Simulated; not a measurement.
# Resistivity of tetragonal MoSi₂ on cooling from 300 K to 100 K by the Bloch–Grüneisen law

Tetragonal molybdenum disilicide is a metal, and its resistance falls on cooling. A designer who considers running a silicide line at 100 K needs to know by what factor, because that factor sets the gain in signal delay and in Joule heat. Two computed numbers serve as the start: the resistivity at 300 K, averaged over the crystal axes, and a Debye temperature from the phonon spectrum.

| quantity | symbol | value | unit | origin |
| --- | --- | --- | --- | --- |
| Debye temperature from the second moment of the phonon spectrum | Θ | 543 | K | computed [1] |
| resistivity at 300 K | ρ(T_0) | 17.19 | µΩ cm | computed [1] |
| temperature of the anchor | T_0 | 300 | K | chosen condition |
| temperature asked for | T | 100 | K | chosen condition |
| meshes of the full calculation: k mesh of the density; phonon wavevectors solved; fine mesh of the Fermi-surface sums (the scattering mesh) | meshes | 18×18×18; 6×6×6; 24×24×24 | – | computed [1] |
| mean resistivity at 300 K on a scattering mesh of half the divisions, relative to the full mesh (a gauge of the mesh error) | δ_mesh | 1.6 | % | computed [1] |

[1] Computed: unnamed code, DFT PBE, scalar-relativistic, plane waves, PAW; PAW set soft_1.

## A student's solution (contains a mistake)

The resistance comes from scattering by phonons. Their number grows in proportion to T, so the Bloch–Grüneisen law reduces to ρ ∝ T unless the metal is close to absolute zero:

ρ(T)/ρ(T₀) = T/T₀ = 100/300 = 0.3333

ρ(100 K) = 17.19 µΩ cm × 0.3333 = 5.73 µΩ cm

Cooling lowers the resistance by a factor of 3.

*The remaining sections are a tutor's comments.*

## Phonons that freeze out

The mistake lies in the first line of the working. The number of phonons in a mode is proportional to T only while k_BT exceeds the energy of that mode. Below that, the number falls exponentially. "Close to absolute zero" is the wrong yardstick; the right one is Θ, which is 543 K here. The temperature asked for lies far below it, and a glance at the data table would have shown this. A second warning is that Θ never entered the solution, although the law depends on it.

## From the Boltzmann equation to the fifth power

The lowest-order solution of the Boltzmann equation assumes that the field shifts the electron distribution rigidly. It gives

ρ ∝ T ∫ (dω/ω) α²F_tr(ω) x² / [(eˣ − 1)(1 − e⁻ˣ)], with x = ħω/k_BT

Here α²F_tr is the phonon spectrum weighted by how strongly each mode scatters electrons and how far it turns them. The law of Bloch and Grüneisen follows from a simple model of this function:

- Both electron states lie on a spherical Fermi surface of radius k_F. A phonon of wavevector q turns the electron by an angle θ, with q = 2k_F sin(θ/2), and the phase space is proportional to q dq.
- Only longitudinal sound waves with ω ∝ q scatter, and Umklapp processes are left out. The squared matrix element is then proportional to q²/ω, which is one power of q.
- The loss of forward motion is 1 − cos θ = q²/(2k_F²), which adds two powers.

Together these make α²F_tr ∝ ω⁴, up to the cutoff k_BΘ/ħ. With x as the variable of integration,

ρ(T) = A (T/Θ)⁵ J₅(Θ/T)

J₅(y) = ∫₀ʸ x⁵ dx / [(eˣ − 1)(1 − e⁻ˣ)]

For small y the integrand tends to x³, so J₅ → y⁴/4 and ρ ∝ T, which is the student's law. For large y the integral tends to a constant and ρ ∝ T⁵. The constant A drops out of a ratio:

ρ(T)/ρ(T₀) = (T/T₀)⁵ J₅(Θ/T) / J₅(Θ/T₀)

## The integral at two temperatures

The upper limits are

y₀ = Θ/T₀ = 543 K / 300 K = 1.810

y = Θ/T = 543 K / 100 K = 5.430

Neither is small, so even the starting point lies outside the strictly linear range. The integrand up to y is

integrand of J₅ at nine equally spaced points up to y (pure mathematics):

| x | x⁵/[(eˣ − 1)(1 − e⁻ˣ)] |
| --- | --- |
| 0 | 0 |
| 0.6787 | 0.3010 |
| 1.357 | 2.150 |
| 2.036 | 6.044 |
| 2.715 | 11.20 |
| 3.394 | 16.19 |
| 4.072 | 19.75 |
| 4.751 | 21.29 |
| 5.430 | 20.87 |

Simpson's rule multiplies the nine values by 1, 4, 2, 4, 2, 4, 2, 4, 1, adds them, and multiplies the sum by a third of the spacing 0.6787. This reproduces to about three figures the result of a fine trapezoid rule:

J₅(y) = 59.36

The same integration up to y₀ gives

J₅(y₀) = 2.249

The series y₀⁴/4 − y₀⁶/72 + y₀⁸/1920 confirms this to better than one percent.

## The resistivity at 100 K

ρ(T)/ρ(T₀) = (100/300)⁵ × 59.36/2.249 = 0.1086

ρ(100 K) = 17.19 µΩ cm × 0.1086 = 1.87 µΩ cm

g = 1/0.1086 = 9.21

The student's resistivity was about three times too high. A threefold drop in temperature gives roughly a ninefold drop in resistivity, as if ρ went with T². No separate square law stands behind this: the interval lies in the crossover between the first and the fifth power.

| step | symbol | value | unit |
| --- | --- | --- | --- |
| reduced inverse temperature of the anchor | y_0 | 1.810 | – |
| reduced inverse temperature asked for | y | 5.430 | – |
| Bloch-Grüneisen integral at y | J_5(y) | 59.36 | – |
| Bloch-Grüneisen integral at y₀ | J_5(y_0) | 2.249 | – |
| ratio of the resistivities | ρ(T)/ρ(T_0) | 0.1086 | – |
| resistivity at 100 K | ρ(T) | 1.87 | µΩ cm |
| factor gained by cooling | g | 9.21 | – |

## Against the full Boltzmann solution

The reference is a fuller calculation, not a measurement. It solves the Boltzmann equation at both temperatures with the computed phonons and matrix elements, at the PBE level of density functional theory.

| quantity | by hand | reference | unit | hand value less reference |
| --- | --- | --- | --- | --- |
| ratio of the resistivities | 0.1086 | 0.113 (a) | – | −0.0044 (−3.9 %) |

(a) Full calculation, as in [1].

The simple law lets the resistivity fall slightly too far, by 3.9 % of the ratio. Part of this may belong to the reference, whose resistivity is not yet strictly converged in the scattering mesh. Halving the mesh divisions changes the value at 300 K by 1.6 %. At 100 K the active phonons have shorter wavevectors, which a given mesh resolves less well, so the error there can be larger.

The closeness does not show that the model describes this metal. MoSi₂ has separate electron and hole sheets instead of one sphere, and six of its nine phonon branches are optical. The full calculation shows that two errors of opposite sign nearly cancel. With the computed phonons and matrix elements, the rigid-shift solution lies roughly a quarter above the full one at 100 K but only a few per cent above it at 300 K, which by itself makes the fall too shallow. The simple ω⁴ spectrum makes the fall too steep, by roughly a fifth of the ratio.

## What a real line gains

The factor of about 9 holds for a pure, bulk-like conductor with randomly oriented grains. Surfaces, grain boundaries and impurities add a resistivity that hardly depends on temperature. If that part were as large as the phonon part at 100 K, it would take away nearly half of the gain. A thin line therefore gains less than the law promises. Films annealed only gently can also form the hexagonal phase, to which these numbers do not apply.

## The Debye temperature as the limiting input

The ratio depends on Θ through both integrals. Since the derivative of J₅ is its integrand, written f here, the local power of Θ is

y f(y)/J₅(y) − y₀ f(y₀)/J₅(y₀) ≈ 1.9 − 3.7 = −1.8

Near this point the ratio thus varies as Θ^(−1.8), and the gain as Θ^(1.8). A Debye temperature only about 2 % lower would bring the law onto the full solution.

Such agreement would not make the lower value the right one. The second moment counts all modes alike, whereas resistivity weights them by their coupling, so the Debye temperature that suits resistivity need not be the same. A difference of 10 % would shift the gain by nearly a fifth. The resistivity at 300 K does not affect the gain at all; any error in it passes in simple proportion to the value at 100 K.

Measured cost of this study's runs, whether or not they are used above (PBE, Si2Mo, 3 atoms, cutoff 420 eV), all on 1 × NVIDIA GB200 (shared by up to 2 runs) with 16 threads of Arm Neoverse V2, shared host:

| run | k-mesh | q-mesh | dense mesh | runs | wall time |
| --- | --- | --- | --- | --- | --- |
| cell relaxation | 12×12×12 | – | – | 2 | 3 to 3.8 s each |
| DFPT phonons and electron-phonon coupling | 18×18×18 | 6×6×6 | 24×24×24 | 1 | 8.1 min |

[Starting structures of one or more of these runs were taken from the Crystallography Open Database.]
